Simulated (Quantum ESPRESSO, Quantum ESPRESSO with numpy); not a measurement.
# BAs: polar coupling, polarons and model mobilities

Estimate the carrier mobilities of BAs from masses, dielectric constants, phonons and deformation potentials.

Method: DFT LDA, scalar-relativistic, plane waves, PseudoDojo norm-conserving pseudopotentials, in Quantum ESPRESSO 7.5.

Experimental background.

For BAs, zinc blende (CVT-grown opaque bulk crystals, 300 K), “Optical properties of cubic boron arsenide” (2019, arxiv:1911.04914) gives, by spectroscopic ellipsometry: band gap (direct gap from square of absorption coefficient, average of two …) about 4.12 eV [Extrapolated from square of absorption coefficient from ellipsometry; average of two …].

## 1. Set-up

It takes space group F-43m (No. 216, cubic). Conventional cell: a = 4.777 Å, b = 4.777 Å, c = 4.777 Å, α = 90.00°, β = 90.00°, γ = 90.00°. Nearest to B lie 4 As at 2.07 Å. Nearest to As lie 4 B at 2.07 Å. Farther neighbours are not listed.

## 2. Ground state

The self-consistent density of the unstrained cell, on which its band runs build.

Contents of scf.in:

```
 &control
    calculation='scf',
    prefix='x',
    outdir='./tmp',
    pseudo_dir='./pseudo',
    tprnfor=.true.,
    tstress=.true.,
 /
 &system
    ibrav=0,
    nat=2,
    ntyp=2,
    ecutwfc=80.0,
    occupations='fixed',
    nbnd=11,
 /
 &electrons
    conv_thr=1.0d-12,
    mixing_beta=0.7,
    electron_maxstep=100,
 /
ATOMIC_SPECIES
 B      10.8100  B.upf
 As     74.9216  As.upf
CELL_PARAMETERS angstrom
     0.000000000    2.388500000    2.388500000
     2.388500000    0.000000000    2.388500000
     2.388500000    2.388500000    0.000000000
ATOMIC_POSITIONS crystal
 B      0.000000000   0.000000000   0.000000000
 As     0.750000000   0.750000000   0.750000000
K_POINTS automatic
 10 10 10 0 0 0
```

Launch:

```
> OMP_NUM_THREADS=1 mpirun -n 8 pw.x -nk 8 -in scf.in > scf.out
```

Output:

```text
Program PWSCF v.7.5

     This program is part of the open-source Quantum ESPRESSO suite
     for quantum simulation of materials; please cite
         "P. Giannozzi et al., J. Phys.:Condens. Matter 21 395502 (2009);
         "P. Giannozzi et al., J. Phys.:Condens. Matter 29 465901 (2017);
         "P. Giannozzi et al., J. Chem. Phys. 152 154105 (2020);
     in publications or presentations arising from this work. More details at

     Message from routine setup:
[...]
Total force =     0.000000     Total SCF correction =     0.000000

     Computing stress (Cartesian axis) and pressure

          total   stress  (Ry/bohr**3)                   (kbar)     P=      -41.77
  -0.00028392   0.00000000   0.00000000          -41.77        0.00        0.00
   0.00000000  -0.00028392   0.00000000            0.00      -41.77        0.00
   0.00000000   0.00000000  -0.00028392            0.00        0.00      -41.77

     Writing all to output data dir ./tmp/x.save/ :
     XML data file, charge density, pseudopotentials, collected wavefunctions

   JOB DONE.
[key lines of the parts left out:]
!    total energy              =    -217.87013251 Ry
convergence has been achieved in  11 iterations
```

It took 4.4 s on 8 MPI ranks of Arm Neoverse V1, shared host; peak memory 0.08 GiB; 35 s of CPU time.

Numbers from this step:

```
free energy                  : -2964.2742 eV
energy per atom              : -1482.1371 eV
volume per atom              : 13.63 Å³
pressure                     : -4.177 GPa
gap on the ground-state mesh : 1.140 eV
```

At this level the gap is 1.14 eV on the k-mesh of the self-consistent run, which can miss the band edges.

## 3. Curvature at the band edges

The curvature is taken from levels at small steps around each extremum, in 13 directions and at two step lengths.

Contents of bands.in:

```
 &control
  verbosity = 'high'
    calculation='bands',
    prefix='x',
    outdir='./tmp',
    pseudo_dir='./pseudo',
 /
 &system
  nbnd = 17
    ibrav=0,
    nat=2,
    ntyp=2,
    ecutwfc=80.0,
    occupations='fixed',
 /
 &electrons
  diago_full_acc = .true.
  diago_thr_init = 1.0d-9
    conv_thr=1.0d-12,
    mixing_beta=0.7,
    electron_maxstep=100,
 /
ATOMIC_SPECIES
 B      10.8100  B.upf
 As     74.9216  As.upf
CELL_PARAMETERS angstrom
     0.000000000    2.388500000    2.388500000
     2.388500000    0.000000000    2.388500000
     2.388500000    2.388500000    0.000000000
ATOMIC_POSITIONS crystal
 B      0.000000000   0.000000000   0.000000000
 As     0.750000000   0.750000000   0.750000000
K_POINTS crystal
 106
   0.000000000  0.400200968  0.400200968 1
   0.000000000  0.415406631  0.415406631 1
   0.015205663  0.400200968  0.415406631 1
   0.015205663  0.415406631  0.400200968 1
   0.010752028  0.410952995  0.421705023 1
  -0.010752028  0.410952995  0.400200968 1
   0.010752028  0.421705023  0.410952995 1
  -0.010752028  0.400200968  0.410952995 1
      [... 98 more points cut here ...]
```

Launch:

```
> OMP_NUM_THREADS=1 mpirun -n 8 pw.x -nk 8 -in bands.in > bands.out
```

Output:

```text
[banner, memory and clock lines left out]
Program PWSCF v.7.5

     Atomic positions and unit cell read from directory:
     ./tmp/x.save/

     Message from routine setup:
     using ibrav=0 with symmetry is DISCOURAGED, use correct ibrav instead

     G-vector sticks info

     bravais-lattice index     =            0
     lattice parameter (alat)  =       6.3832  a.u.
     unit-cell volume          =     183.9087 (a.u.)^3
     number of atoms/cell      =            2
     number of atomic types    =            2
     number of electrons       =        18.00
[...]
k = 0.5875-0.0000 0.0000 (  2229 PWs)   bands (ev):

   -24.9038 -24.8845 -24.8845 -24.8829 -24.8719  -0.9137   3.5329   7.1535
[...]
29.9192

          k = 0.5660 0.0215 0.0000 (  2227 PWs)   bands (ev):

[...]
30.1637

          k = 0.5660-0.0000 0.0215 (  2227 PWs)   bands (ev):

[...]
30.1637

     [... levels at further points cut ...]
          k = 0.0093-0.0093-0.0093 (  2229 PWs)   bands (ev):

   -24.8991 -24.8991 -24.8991 -24.8774 -24.8774  -4.3293  11.0277  11.0538
    11.0538  14.3324  14.3324  14.3335  15.7266  20.4517  24.2604  24.2604
    25.4213

     XML data file, pseudopotentials, collected wavefunctions
```

Wall time 7.4 s (8 MPI ranks); peak memory 0.09 GiB.

Numbers from this step:

```
gap                             : 1.140 eV
least direct gap at the extrema : 3.265 eV
```

Principal masses from central differences at 0.008 and 0.03 1/Å; none where several bands meet, where no mass tensor could be fitted or where the gap at the point is too small for a parabola; 0.04 and 0.08 1/Å away from Γ, extrapolated to zero step, since the plane-wave count jumps with k. Band extrema:

```csv
band,point,k1,k2,k3,valleys in the zone,degeneracy,E - E_VBM (eV),direct gap there (eV),m1 (m_e),m2 (m_e),m3 (m_e),DOS mass of one valley (m_e),conductivity mass (m_e),non-parabolicity (1/eV)
conduction,Γ-X 0.80,0,0.4002,0.4002,6,1,1.14,4.984,0.214,0.214,1.12,0.372,0.293,-
valence,Γ,0,0,0,1,3,0,3.265,-,-,-,-,-,-
```

The refined gap is 1.140 eV, within a few meV of the value on the ground-state mesh. The valence top is threefold here, which spin–orbit coupling would split.

## 4. Deformation potentials

Levels of different cells share no zero. Differences between bands need none; single edges are taken against the potential at the nuclei and a deep semicore band.

This step: DFT LDA, scalar-relativistic, plane waves, PseudoDojo norm-conserving pseudopotentials (Quantum ESPRESSO with numpy post-processing).

Numbers from this step:

```
bulk modulus                            : 130.5 GPa
conduction volume potential             : -0.712 eV, from the deepest semicore band
valence volume potential                : -1.556 eV, from the deepest semicore band
C11                                     : 269.4 GPa
C12                                     : 60.8 GPa
C44                                     : 147.4 GPa
shear deformation potential b           : -3.227 eV (Bir-Pikus, valence band at Γ)
shear deformation potential d           : -4.298 eV (Bir-Pikus, valence band at Γ)
Ξu of the Δ valleys                     : 13.00 eV, Herring-Vogt Xi_u of that conduction valley
effective acoustic potentials           : 8.25, 6.95 eV, electrons and holes, as the scattering model takes them: the volume part, with a shear part where a uniaxial potential or b and d were obtained; below cubic symmetry the r.m.s. over the strain directions that were run, each counted once
volume deformation potential of the gap : 0.844 eV, dE_gap/dlnV
pressure coefficient of the gap         : -6.5 meV/GPa
```

Central differences at +-0.01; hydro per unit volume strain; trig: xy = yz = xz; mean over a degenerate set; potential at the nuclei: smooth potential under a Gaussian of 0.2 Å, mean over atoms; neither reference gives absolute potentials. Deformation, by row:

```csv
strain,band,point,kx (Å⁻¹),ky (Å⁻¹),kz (Å⁻¹),"dE/d(strain), from the electrostatic potential at the nuclei (eV)",the same from the deepest semicore band (eV),lowest branch less the mean (eV),highest branch less the mean (eV)
hydro,conduction,Γ-X 0.80,1.053,0,0,1.697,-0.712,-,-
hydro,valence,Γ,0,0,0,0.853,-1.556,0,0
zz,conduction,Γ-X 0.80,1.053,0,0,-2.631,-5.043,-,-
zz,conduction,Γ-X 0.80,0,0,1.053,10.37,7.954,-,-
zz,valence,Γ,0,0,0,0.857,-1.554,-6.455,3.227
trig,conduction,Γ-X 0.80,1.053,0,0,0.195,0.2,-,-
trig,valence,Γ,0,0,0,0.013,0.018,-14.89,7.444
```

One per cent more volume, by uniform scaling, moves the gap of 1.14 eV by +8 meV.

## 5. Zone-centre phonons and dielectric response

Polar scattering is set by the two dielectric constants and the longitudinal optical modes, which linear response at the zone centre gives.

This step: DFT LDA, scalar-relativistic, plane waves, PseudoDojo norm-conserving pseudopotentials (Quantum ESPRESSO 7.5).

Contents of ph.in:

```
phonons
 &inputph
    prefix='x',
    outdir='./tmp',
    fildyn='g.dyn',
    tr2_ph=1.0d-16,
    epsil=.true.,
 /
0.000000000 0.000000000 0.000000000
```

scf.in is that of step 2.

Launch:

```
> OMP_NUM_THREADS=1 mpirun -n 8 ph.x -nk 8 -in ph.in > ph.out
```

Output:

```text
[banner, memory and clock lines left out]
Program PHONON v.7.5

     ./tmp/x.save/

     IMPORTANT: XC functional enforced from input :
     Exchange-correlation= PW
                           (   1   4   0   0   0   0   0)
     Any further DFT definition will be discarded
     Please, verify this is what you really want

     G-vector sticks info

     Reading collected, re-writing distributed wavefunctions in ./tmp/

     Number and degeneracy of irreps per q-point
       N         xq(1)         xq(2)         xq(3)   N irreps
[...]
freq (    1) =       0.139688 [THz] =       4.659480 [cm-1]
     freq (    2) =       0.139688 [THz] =       4.659480 [cm-1]
     freq (    3) =       0.139688 [THz] =       4.659480 [cm-1]
     freq (    4) =      20.406064 [THz] =     680.673013 [cm-1]
     freq (    5) =      20.406064 [THz] =     680.673013 [cm-1]
     freq (    6) =      20.406064 [THz] =     680.673013 [cm-1]
 **************************************************************************

     Mode symmetry, T_d (-43m)  point group:

     freq (   1-   3) =          4.7  [cm-1]   --> T_2  G_15 P_4   I+R
     freq (   4-   6) =        680.7  [cm-1]   --> T_2  G_15 P_4   I+R
```

Run time: 70 s. Hardware: 8 MPI ranks; peak memory 0.22 GiB.

This step gave:

```yaml
gamma_frequencies: 4.66, 4.66, 4.66, 680.7, 680.7, 680.7 cm⁻¹ (negative: imaginary), no sum rule, no LO-TO term
gamma_symmetry: T_2 G_15 P_4 I+R, T_2 G_15 P_4 I+R, T_2 G_15 P_4 I+R, T_2 G_15 P_4 I+R, T_2 G_15 P_4 I+R, T_2 G_15 P_4 I+R
```

ε∞:

```
9.84 0.00 0.00
0.00 9.84 0.00
0.00 0.00 9.84
```

Born charge (rows field, columns displacement), before the sum rule (e), principal values of the symmetric part by kind of site:

```csv
atom,atoms with these values,low,middle,high,mean
B1,1,-0.4665,-0.4665,-0.4665,-0.4665
As2,1,0.4443,0.4443,0.4443,0.4443
```

In full for As2:

```
0.4443 0.0000 0.0000
0.0000 0.4443 0.0000
0.0000 0.0000 0.4443
```

Normalised displacements of the dynamical-matrix file; no sum rule. Modes at Γ, with each element's share of the kinetic energy:

```csv
mode,frequency (cm⁻¹),symmetry,B %,As %
1,4.7,T_2 G_15 P_4 I+R,13,87
2,4.7,T_2 G_15 P_4 I+R,13,87
3,4.7,T_2 G_15 P_4 I+R,13,87
4,680.7,T_2 G_15 P_4 I+R,87,13
5,680.7,T_2 G_15 P_4 I+R,87,13
6,680.7,T_2 G_15 P_4 I+R,87,13
```

Displacements in mode 5 (680.7 cm⁻¹), the largest set to 1:
```
B1  -0.07  0.53 -1.00
As2  0.01 -0.08  0.14
```

The ε∞ is isotropic, 9.84. Mean Born charge (rows field, columns displacement), before the sum rule: B1 -0.4665, As2 0.4443 e.

## 6. Modes, infrared intensities and the static constant

The dynamical matrix is diagonalised with the sum rule, and the modes' dipoles give the ionic part of the static constant.

Contents of dynmat.in:

```
 &input
    fildyn='g.dyn',
    asr='simple',
    fileig='dynmat.eig',
    lperm=.true.,
 /
```

Launch:

```
> dynmat.x -in dynmat.in > dynmat.out
```

Output:

```text
[banner, memory and clock lines left out]
Program DYNMAT v.7.5

     Reading Dynamical Matrix from file g.dyn
     ...Force constants read
     ...epsilon and Z* read
     A direction for q was not specified:TO-LO splitting will be absent

     Polarizability (A^3 units)
     multiply by 0.253464 for Clausius-Mossotti correction
        19.162454    0.000000   -0.000000
        -0.000000   19.162454   -0.000000
        -0.000000   -0.000000   19.162454

     IR activities are in (D/A)^2/amu units

# mode   [cm-1]    [THz]      IR
    1     -0.00   -0.0000    0.0000
    2      0.00    0.0000    0.0000
    3      0.00    0.0000    0.0000
    4    680.64   20.4051    0.5065
    5    680.64   20.4051    0.5065
    6    680.64   20.4051    0.5065

Electronic dielectric permittivity tensor (relative, adimensional)
[...]
... with zone-center polar mode contributions
[...]
-0.000000    9.921552    0.000000
        -0.000000    0.000000    9.921552
```

The job ended after 0.45 s (1 thread; peak memory 0.22 GiB).

Numbers from this step:

```yaml
frequencies: 0, 0, 0, 680.6, 680.6, 680.6 cm⁻¹
```

Unit eigenvectors of the mass-weighted matrix after the sum rule; no LO-TO term. The modes at Γ (shares of kinetic energy by element, %):

```csv
mode,frequency (cm⁻¹),symmetry,B %,As %
1,0.0,T_2 G_15 P_4 I+R,13,87
2,0.0,T_2 G_15 P_4 I+R,13,87
3,0.0,T_2 G_15 P_4 I+R,13,87
4,680.6,T_2 G_15 P_4 I+R,87,13
5,680.6,T_2 G_15 P_4 I+R,87,13
6,680.6,T_2 G_15 P_4 I+R,87,13
```

Each mode apart, no LO-TO term. Infrared lines, with heights relative to the strongest:

```csv
position (cm⁻¹),lines merged,label,"IR intensity, relative"
681,3,T_2 G_15 P_4 I+R,100
```

ε₀ (ions relaxed, fixed cell):

```
9.92 0.00 0.00
0.00 9.92 0.00
0.00 0.00 9.92
```

The highest mode in this list at Γ, 680.6 cm⁻¹, is mostly motion of B (87 % of the kinetic energy). The infrared spectrum is led by the line at 681 cm⁻¹ (T_2 G_15 P_4 I+R).

## 7. Zone-centre modes with the field of longitudinal waves

Contents of dynmat.in:

```
 &input
    fildyn='g.dyn',
    asr='simple',
    fileig='dynmat.eig',
    q(1)=1.0,
    q(2)=0.0,
    q(3)=0.0,
 /
```

Launch:

```
> dynmat.x -in dynmat.in > dynmat.out
```

Output:

```text
[banner, memory and clock lines left out]
Program DYNMAT v.7.5

     Reading Dynamical Matrix from file g.dyn
     ...Force constants read
     ...epsilon and Z* read

     Polarizability (A^3 units)
     multiply by 0.253464 for Clausius-Mossotti correction
        19.162454    0.000000   -0.000000
        -0.000000   19.162454   -0.000000
        -0.000000   -0.000000   19.162454

     IR activities are in (D/A)^2/amu units

# mode   [cm-1]    [THz]      IR
    1     -0.00   -0.0000    0.0000
    2      0.00    0.0000    0.0000
    3      0.00    0.0000    0.0000
    4    680.64   20.4051    0.5065
    5    680.64   20.4051    0.5065
    6    683.60   20.4937    0.5065
```

Wall time 0.45 s (1 thread); peak memory 0.22 GiB.

Numbers from this step:

| Property | Result |
| --- | --- |
| frequencies | 0, 0, 0, 680.6, 680.6, 683.6 cm⁻¹ |

[end of part 1 of 2]

[Launcher and loader lines and one remark on files are left out of these logs.]

[Logs are printed without paths, hosts, clocks, repeated set-up lines and the standing remarks that a program may print on its own settings, such as how far it seeks lower states.]

[Hosts, paths, dates, database ids (printed as entryN), source tags and the programs' standing remarks are cut or masked in the printed files.]
